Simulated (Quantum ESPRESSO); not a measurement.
# SnS: valence-band photoemission, part 8 of 16

What would valence photoemission of SnS look like, and what sets its shape?

What experiments report for this system:
- Spin–orbit splitting, Sn 3d core-level splitting (3d3/2 - 3d5/2): 8.5 eV (XPS, Al Kalpha; single crystal exfoliated in UHV; 300 K; atomic-like core-level splitting, not a band splitting). “Linear dichroism of the optical properties of SnS and SnSe van der Waals crystals”, 2024, arxiv:2409.17412.

Quantum ESPRESSO 7.5; DFT, PBEsol, plane waves, ultrasoft GBRV pseudopotentials, scalar-relativistic (the session's first sound run).

So far. Step 6 (With spin–orbit coupling: self-consistent run): The run ends at a pressure of -0.58 GPa, with forces up to 0.076 eV/Å. Step 8 (With LDA: self-consistent run): At this level the gap is 0.81 eV on the k-mesh of the self-consistent run, which can miss the band edges.

## 9. With LDA: levels for the DOS

Level of this step: DFT, LDA, plane waves, ultrasoft GBRV pseudopotentials, scalar-relativistic (Quantum ESPRESSO).

The levels for the density of states are solved on the fixed potential, without another SCF cycle.

File nscf.in:

```
&control
  calculation = 'nscf'
  prefix = 'pes'
  outdir = './tmp'
  pseudo_dir = './pp'
  verbosity = 'high'
/
&system
  ibrav = 0
  nat = 8
  ntyp = 2
  ecutwfc = 40.0
  ecutrho = 200.0
  occupations = 'smearing'
  nbnd = 60
  smearing = 'fd'
  degauss = 0.00147
/
&electrons
  conv_thr = 4.8e-08
  mixing_beta = 0.5
  electron_maxstep = 120
  diago_full_acc = .true.
/
ATOMIC_SPECIES
Sn 118.7100 sn_lda_v1.4.uspp.F.UPF
S 32.0600 s_lda_v1.4.uspp.F.UPF
CELL_PARAMETERS angstrom
 11.200000000 0.000000000 0.000000000
 0.000000000 3.987000000 0.000000000
 0.000000000 0.000000000 4.334000000
ATOMIC_POSITIONS crystal
Sn 0.880600000 0.750000000 0.880200000
Sn 0.619400000 0.250000000 0.380200000
Sn 0.380600000 0.750000000 0.619800000
Sn 0.119400000 0.250000000 0.119800000
S 0.149200000 0.750000000 0.520700000
S 0.350800000 0.250000000 0.020700000
S 0.649200000 0.750000000 0.979300000
S 0.850800000 0.250000000 0.479300000
K_POINTS automatic
4 10 8 0 0 0
```

Run with:

```bash
OMP_NUM_THREADS=1 mpirun -n 4 pw.x -nk 4 -in nscf.in > nscf.out
```

What it wrote:

```text
[banner, memory and clock lines left out]
Program PWSCF v.7.5 starts

          URL

     Atomic positions and unit cell read from directory:
     ./tmp/pes.save/

     Message from routine setup:
     using ibrav=0 with symmetry is DISCOURAGED, use correct ibrav instead

     G-vector sticks info

     bravais-lattice index     =            0
     lattice parameter (alat)  =      21.1649  a.u.
     unit-cell volume          =    1306.0198 (a.u.)^3
     number of atoms/cell      =            8
     number of atomic types    =            2
     number of electrons       =        80.00
     number of Kohn-Sham states=           60
     kinetic-energy cutoff     =      40.0000  Ry
     charge density cutoff     =     200.0000  Ry
     Exchange-correlation=  SLA  PZ   NOGX NOGC
                           (   1   1   0   0   0   0   0)

     celldm(1)=  21.164933  celldm(2)=   0.000000  celldm(3)=   0.000000
     celldm(4)=   0.000000  celldm(5)=   0.000000  celldm(6)=   0.000000

     crystal axes: (cart. coord. in units of alat)
               a(1) = (   1.000000   0.000000   0.000000 )
               a(2) = (   0.000000   0.355982   0.000000 )
               a(3) = (   0.000000   0.000000   0.386964 )

     reciprocal axes: (cart. coord. in units 2 pi/alat)
               b(1) = (  1.000000  0.000000  0.000000 )
               b(2) = (  0.000000  2.809130  0.000000 )
               b(3) = (  0.000000  0.000000  2.584218 )

     PseudoPot. # 1 for Sn read from file:
     ./pp/sn_lda_v1.4.uspp.F.UPF
     Pseudo is Ultrasoft + core correction, Zval = 14.0
     Generated by new atomic code, or converted to UPF format
     Using radial grid of  891 points,  6 beta functions with:
                l(1) =   0
                l(2) =   0
                l(3) =   1
                l(4) =   1
                l(5) =   2
                l(6) =   2
     Q(r) pseudized with  8 coefficients,  rinner =    1.350   1.350   1.350
                                                       1.350   1.350

     PseudoPot. # 2 for S  read from file:
     ./pp/s_lda_v1.4.uspp.F.UPF
     Pseudo is Ultrasoft + core correction, Zval =  6.0
     Generated by new atomic code, or converted to UPF format
     Using radial grid of  907 points,  6 beta functions with:
                l(1) =   0
                l(2) =   0
                l(3) =   1
                l(4) =   1
                l(5) =   2
                l(6) =   2
     Q(r) pseudized with  8 coefficients,  rinner =    1.300   1.300   1.300
                                                       1.300   1.300

     atomic species   valence    mass     pseudopotential
     Sn               14.00   118.71000     Sn( 1.00)
     S                 6.00    32.06000     S ( 1.00)

      8 Sym. Ops., with inversion, found ( 6 have fractional translation)

                                    s                        frac. trans.

      isym =  1     identity

 cryst.   s( 1) = (     1          0          0      )
                  (     0          1          0      )
                  (     0          0          1      )

 cart.    s( 1) = (  1.0000000  0.0000000  0.0000000 )
                  (  0.0000000  1.0000000  0.0000000 )
                  (  0.0000000  0.0000000  1.0000000 )

      isym =  2     180 deg rotation - cart. axis [0,0,1]

 cryst.   s( 2) = (    -1          0          0      )    f =(  0.5000000 )
                  (     0         -1          0      )       ( -0.0000000 )
                  (     0          0          1      )       (  0.5000000 )

 cart.    s( 2) = ( -1.0000000  0.0000000  0.0000000 )    f =(  0.5000000 )
                  (  0.0000000 -1.0000000  0.0000000 )       ( -0.0000000 )
                  (  0.0000000  0.0000000  1.0000000 )       (  0.1934821 )

      isym =  3     180 deg rotation - cart. axis [0,1,0]

 cryst.   s( 3) = (    -1          0          0      )    f =(  0.0000000 )
                  (     0          1          0      )       (  0.5000000 )
                  (     0          0         -1      )       (  0.0000000 )

 cart.    s( 3) = ( -1.0000000  0.0000000  0.0000000 )    f =(  0.0000000 )
                  (  0.0000000  1.0000000  0.0000000 )       (  0.1779911 )
                  (  0.0000000  0.0000000 -1.0000000 )       (  0.0000000 )

      isym =  4     180 deg rotation - cart. axis [1,0,0]

 cryst.   s( 4) = (     1          0          0      )    f =(  0.5000000 )
                  (     0         -1          0      )       (  0.5000000 )
                  (     0          0         -1      )       (  0.5000000 )

 cart.    s( 4) = (  1.0000000  0.0000000  0.0000000 )    f =(  0.5000000 )
                  (  0.0000000 -1.0000000  0.0000000 )       (  0.1779911 )
                  (  0.0000000  0.0000000 -1.0000000 )       (  0.1934821 )

      isym =  5     inversion

 cryst.   s( 5) = (    -1          0          0      )
                  (     0         -1          0      )
                  (     0          0         -1      )

 cart.    s( 5) = ( -1.0000000  0.0000000  0.0000000 )
                  (  0.0000000 -1.0000000  0.0000000 )
                  (  0.0000000  0.0000000 -1.0000000 )

      isym =  6     inv. 180 deg rotation - cart. axis [0,0,1]

 cryst.   s( 6) = (     1          0          0      )    f =(  0.5000000 )
                  (     0          1          0      )       (  0.0000000 )
                  (     0          0         -1      )       (  0.5000000 )

 cart.    s( 6) = (  1.0000000  0.0000000  0.0000000 )    f =(  0.5000000 )
                  (  0.0000000  1.0000000  0.0000000 )       (  0.0000000 )
                  (  0.0000000  0.0000000 -1.0000000 )       (  0.1934821 )

      isym =  7     inv. 180 deg rotation - cart. axis [0,1,0]

 cryst.   s( 7) = (     1          0          0      )    f =(  0.0000000 )
                  (     0         -1          0      )       (  0.5000000 )
                  (     0          0          1      )       (  0.0000000 )

 cart.    s( 7) = (  1.0000000  0.0000000  0.0000000 )    f =(  0.0000000 )
                  (  0.0000000 -1.0000000  0.0000000 )       (  0.1779911 )
                  (  0.0000000  0.0000000  1.0000000 )       (  0.0000000 )

      isym =  8     inv. 180 deg rotation - cart. axis [1,0,0]

 cryst.   s( 8) = (    -1          0          0      )    f =(  0.5000000 )
                  (     0          1          0      )       (  0.5000000 )
                  (     0          0          1      )       (  0.5000000 )

 cart.    s( 8) = ( -1.0000000  0.0000000  0.0000000 )    f =(  0.5000000 )
                  (  0.0000000  1.0000000  0.0000000 )       (  0.1779911 )
                  (  0.0000000  0.0000000  1.0000000 )       (  0.1934821 )

[...]
k = 0.0000 0.0000 0.3230 (  5585 PWs)   bands (ev):

   -13.1634 -13.1425 -13.1410 -13.1295 -13.1292 -13.1244 -13.1233 -13.1178
   -13.1170 -13.1146 -13.1119 -13.1025 -13.0985 -13.0962 -13.0730 -13.0699
[...]
15.2616  16.2275  16.2928  16.7075

     occupation numbers
[...]
0.0000   0.0000   0.0000   0.0000

          k = 0.0000 0.0000 0.6461 (  5590 PWs)   bands (ev):

[...]
15.4257  15.8180  16.5748  16.8532

     occupation numbers
[...]
0.0000   0.0000   0.0000   0.0000

          k = 0.0000 0.0000 0.9691 (  5600 PWs)   bands (ev):

[...]
16.0687  16.0897  16.7281  17.0307

     occupation numbers
[...]
0.0000   0.0000   0.0000   0.0000

          k = 0.0000 0.0000-1.2921 (  5600 PWs)   bands (ev):

[...]
16.2847  16.2847  17.2697  17.2697

     occupation numbers
[...]
0.0000   0.0000   0.0000   0.0000

          k = 0.0000 0.2809 0.0000 (  5571 PWs)   bands (ev):

[...]
14.8835  16.3977  16.5014  16.7722

     occupation numbers
[...]
0.0000   0.0000   0.0000   0.0000

          k = 0.0000 0.2809 0.3230 (  5586 PWs)   bands (ev):

[...]
15.1570  16.3868  16.5702  16.7609

     occupation numbers
[...]
0.0000   0.0000   0.0000   0.0000

          k = 0.0000 0.2809 0.6461 (  5596 PWs)   bands (ev):

[...]
15.6892  16.2997  16.3750  16.9402

     occupation numbers
[...]
0.0000   0.0000   0.0000   0.0000

          k = 0.0000 0.2809 0.9691 (  5607 PWs)   bands (ev):

[...]
occupation numbers
[...]
k = 0.0000 0.2809-1.2921 (  5588 PWs)   bands (ev):

[...]
occupation numbers
[...]
k = 0.0000 0.5618 0.0000 (  5589 PWs)   bands (ev):

[...]
occupation numbers
[...]
k = 0.0000 0.5618 0.3230 (  5588 PWs)   bands (ev):

[...]
occupation numbers
[...]
k = 0.0000 0.5618 0.6461 (  5581 PWs)   bands (ev):

[...]
occupation numbers
[...]
k = 0.0000 0.5618 0.9691 (  5593 PWs)   bands (ev):

[...]
occupation numbers
[...]
k = 0.0000 0.5618-1.2921 (  5608 PWs)   bands (ev):

[...]
occupation numbers
[...]
k = 0.0000 0.8427 0.0000 (  5599 PWs)   bands (ev):

[...]
occupation numbers
[...]
k = 0.0000 0.8427 0.3230 (  5564 PWs)   bands (ev):

[...]
k = 0.0000 0.8427 0.6461 (  5575 PWs)   bands (ev):

[...]
k = 0.0000 0.8427 0.9691 (  5584 PWs)   bands (ev):

[...]
k = 0.0000 0.8427-1.2921 (  5570 PWs)   bands (ev):

[...]
k = 0.0000 1.1237-1.2921 (  5548 PWs)   bands (ev):

[...]
k = 0.0000-1.4046 0.0000 (  5556 PWs)   bands (ev):

[...]
k = 0.0000-1.4046 0.3230 (  5578 PWs)   bands (ev):

[...]
k = 0.0000-1.4046 0.6461 (  5558 PWs)   bands (ev):

[...]
k = 0.0000-1.4046 0.9691 (  5556 PWs)   bands (ev):

[...]
k = 0.0000-1.4046-1.2921 (  5556 PWs)   bands (ev):

[...]
k = 0.2500 0.0000-1.2921 (  5598 PWs)   bands (ev):

[...]
k = 0.2500 0.2809-1.2921 (  5600 PWs)   bands (ev):

[...]
k = 0.2500 0.5618-1.2921 (  5586 PWs)   bands (ev):

[...]
k = 0.2500 0.8427 0.0000 (  5581 PWs)   bands (ev):

[...]
k = 0.2500 0.8427 0.3230 (  5570 PWs)   bands (ev):

[...]
k = 0.2500 0.8427 0.6461 (  5570 PWs)   bands (ev):

[...]
k = 0.2500 0.8427 0.9691 (  5582 PWs)   bands (ev):

[...]
k = 0.2500 0.8427-1.2921 (  5570 PWs)   bands (ev):

[...]
k = 0.2500 1.1237 0.0000 (  5580 PWs)   bands (ev):

[...]
k = 0.2500 1.1237 0.3230 (  5557 PWs)   bands (ev):

[...]
k = 0.2500 1.1237 0.6461 (  5559 PWs)   bands (ev):

[...]
k = 0.2500 1.1237 0.9691 (  5567 PWs)   bands (ev):

[...]
k = 0.2500 1.1237-1.2921 (  5586 PWs)   bands (ev):

[...]
k = 0.2500-1.4046 0.0000 (  5592 PWs)   bands (ev):

[...]
k = 0.2500-1.4046 0.3230 (  5568 PWs)   bands (ev):

[...]
k = 0.2500-1.4046 0.6461 (  5556 PWs)   bands (ev):

[...]
k = 0.2500-1.4046 0.9691 (  5562 PWs)   bands (ev):

[...]
k = 0.2500-1.4046-1.2921 (  5576 PWs)   bands (ev):

[...]
k =-0.5000 0.0000 0.0000 (  5578 PWs)   bands (ev):

[...]
k =-0.5000 0.0000 0.3230 (  5592 PWs)   bands (ev):

[...]
k =-0.5000 0.0000 0.6461 (  5584 PWs)   bands (ev):

[...]
k =-0.5000 0.0000 0.9691 (  5586 PWs)   bands (ev):

[...]
k =-0.5000 0.0000-1.2921 (  5604 PWs)   bands (ev):

[...]
k =-0.5000 0.2809 0.0000 (  5590 PWs)   bands (ev):

[...]
k =-0.5000 0.2809 0.3230 (  5584 PWs)   bands (ev):

[...]
k =-0.5000 0.2809 0.6461 (  5582 PWs)   bands (ev):

[...]
k =-0.5000 0.2809 0.9691 (  5580 PWs)   bands (ev):

[...]
occupation numbers
[...]
k =-0.5000 0.2809-1.2921 (  5600 PWs)   bands (ev):

[...]
occupation numbers
[...]
k =-0.5000 0.5618 0.0000 (  5598 PWs)   bands (ev):

[...]
occupation numbers
[...]
k =-0.5000 0.5618 0.3230 (  5592 PWs)   bands (ev):

[...]
occupation numbers
[...]
k =-0.5000 0.5618 0.6461 (  5556 PWs)   bands (ev):

[...]
16.3025  16.3025  16.6407  16.6407

     occupation numbers
[...]
0.0000   0.0000   0.0000   0.0000

          k =-0.5000 0.5618 0.9691 (  5572 PWs)   bands (ev):

[...]
16.4031  16.4031  17.1879  17.1879

     occupation numbers
[...]
0.0000   0.0000   0.0000   0.0000

          k =-0.5000 0.5618-1.2921 (  5588 PWs)   bands (ev):

[...]
16.5810  16.5810  17.7565  17.7565

     occupation numbers
[...]
0.0000   0.0000   0.0000   0.0000

          k =-0.5000 0.8427 0.0000 (  5592 PWs)   bands (ev):

[...]
15.7351  15.7351  17.1526  17.1526

     occupation numbers
[...]
1.0000   1.0000   1.0000   1.0000   1.0000   1.0000   1.0000   1.0000
     1.0000   1.0000   1.0000   1.0000   1.0000   1.0000   1.0000   1.0000
     1.0000   1.0000   1.0000   1.0000   1.0000   1.0000   1.0000   1.0000
     1.0000   1.0000   1.0000   1.0000   1.0000   1.0000   1.0000   1.0000
     0.0000   0.0000   0.0000   0.0000   0.0000   0.0000   0.0000   0.0000
     0.0000   0.0000   0.0000   0.0000   0.0000   0.0000   0.0000   0.0000
     0.0000   0.0000   0.0000   0.0000

          k =-0.5000 0.8427 0.3230 (  5584 PWs)   bands (ev):

   -13.1460 -13.1460 -13.1391 -13.1391 -13.1250 -13.1250 -13.1190 -13.1190
   -13.1140 -13.1140 -13.1069 -13.1069 -13.0926 -13.0926 -13.0759 -13.0759
   -13.05
```

Run time: 3 min. Hardware: 4 MPI ranks of Arm Neoverse V2, shared host.

This step gave:

```
Fermi energy : 8.301 eV
```

(Part 8 of 16 ends here.)

[Logs are printed without paths, hosts, clocks, repeated set-up lines and the standing remarks that a program may print on its own settings, such as how far it seeks lower states.]

[Hosts, paths, dates, database ids (printed as entryN), source tags and the programs' standing remarks are cut or masked in the printed files.]

[Maps of the electrostatic potential energy from the unnamed code leave out the sawtooth potential of an applied field or a dipole correction, so their vacuum need not be flat; work functions include it.]

[Peak lists hold at most the 14 tallest peaks of each spectrum; further lines can be left out.]
